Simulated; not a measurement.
## SiC (Moissanite 3C, F-43m): top mode with the field, highest of q along x, y and z against volume, fitted and tested on a withheld row

System: SiC (Moissanite 3C, F-43m), 1 C and 1 Si in the cell. From the study “Phonons of SiC (Moissanite 3C, F-43m) against volume”.

Method: DFT LDA, scalar-relativistic, plane waves, PAW; PAW set soft_1. Settings shared by all rows: cutoff 420 eV. These are harmonic frequencies at zero temperature: anharmonic shifts, linewidths and thermal expansion are left out. The PAW files were made for PBE; the program adapts parts of them to the functional of the run, but their partial waves stay those of PBE, an approximation that was not tested in this session. Only the zone centre was solved, so an instability at another wavevector cannot show here.

Each row is one cell with its response, relaxed at fixed volume as far as symmetry leaves anything free; energies are extrapolated to zero smearing, and E0 is that at rest; shape and atoms are relaxed in each cell where symmetry leaves them free.

The table, with one value held back:

| volume (Å³/atom) | top mode with the field, highest of q along x, y and z (cm⁻¹) |
| --- | --- |
| 9.1272 | 1088.1 |
| 9.33 | 1063.5 |
| 9.5328 | 1039.7 |
| 9.7356 | 1016.8 |
| 9.9385 | 994.7 |
| 10.04 | 983.9 |
| 10.141 | 973.3 |
| 10.344 | 952.7 |
| 10.547 | 932.8 |
| 10.75 | ? |

What top mode with the field, highest of q along x, y and z should the row at volume = 10.75 Å³/atom hold? Fit a suitable law to the other rows.

**Law.** A mode with a constant Grüneisen parameter γ obeys ln ω = const − γ ln V, a straight line in u = ln(V/10.04). In symbols, ln ω = c0 + c1 u, with top mode with the field, highest of q along x, y and z in cm⁻¹.

**Fit.** Least squares on 9 rows: the means are -0.0191494 for u and 6.91163 for ln ω; the sums about the means are Sxx = 0.0183196 and Sxy = -0.0195142. So c1 = Sxy/Sxx = -1.0652 and c0 = 6.91163 − c1 × (-0.0191494) = 6.89124.

| volume (Å³/atom) | u | ln ω | computed | fit | computed − fit |
| --- | --- | --- | --- | --- | --- |
| 9.1272 | -0.095318 | 6.9922 | 1088.1 | 1088.74 | -0.64 |
| 9.33 | -0.073342 | 6.9693 | 1063.5 | 1063.55 | -0.05 |
| 9.5328 | -0.051839 | 6.9467 | 1039.7 | 1039.46 | 0.24 |
| 9.7356 | -0.030788 | 6.9244 | 1016.8 | 1016.41 | 0.39 |
| 9.9385 | -0.010161 | 6.9024 | 994.7 | 994.32 | 0.38 |
| 10.04 | 0 | 6.8915 | 983.9 | 983.62 | 0.28 |
| 10.141 | 0.010009 | 6.8807 | 973.3 | 973.19 | 0.11 |
| 10.344 | 0.02983 | 6.8593 | 952.7 | 952.86 | -0.16 |
| 10.547 | 0.049264 | 6.8382 | 932.8 | 933.33 | -0.53 |

The slope gives γ = −c1 = 1.07: the frequency falls as the cell expands.

**Prediction.** At volume = 10.75 Å³/atom, u = 0.068329, the fit gives ln ω = 6.8185, so the law predicts 914.57 cm⁻¹. The computed value is 913.5 cm⁻¹, 1.07 below the prediction (0.1 % of it). The row lies beyond the fitted rows, so this is an extrapolation.

Measured cost of this study's runs, whether or not they are used above (LDA, SiC, 2 atoms, cutoff 420 eV), all on 4 threads of Arm Neoverse V1, shared host:

| run | k-mesh | runs | wall time |
| --- | --- | --- | --- |
| cell relaxation | 10×10×10 | 1 | 2 s |
| cell relaxation | 12×12×12 | 1 | 2.1 s |
| DFPT phonons and Raman tensors | 12×12×12 | 1 | 29 s |
| SCF | 12×12×12 | 9 | 0.59 to 0.64 s each |
| DFPT phonons | 12×12×12 | 9 | 9.4 to 11 s each |

[Hosts, paths, dates, database ids (printed as entryN), source tags and the programs' standing remarks are cut or masked in the printed files.]
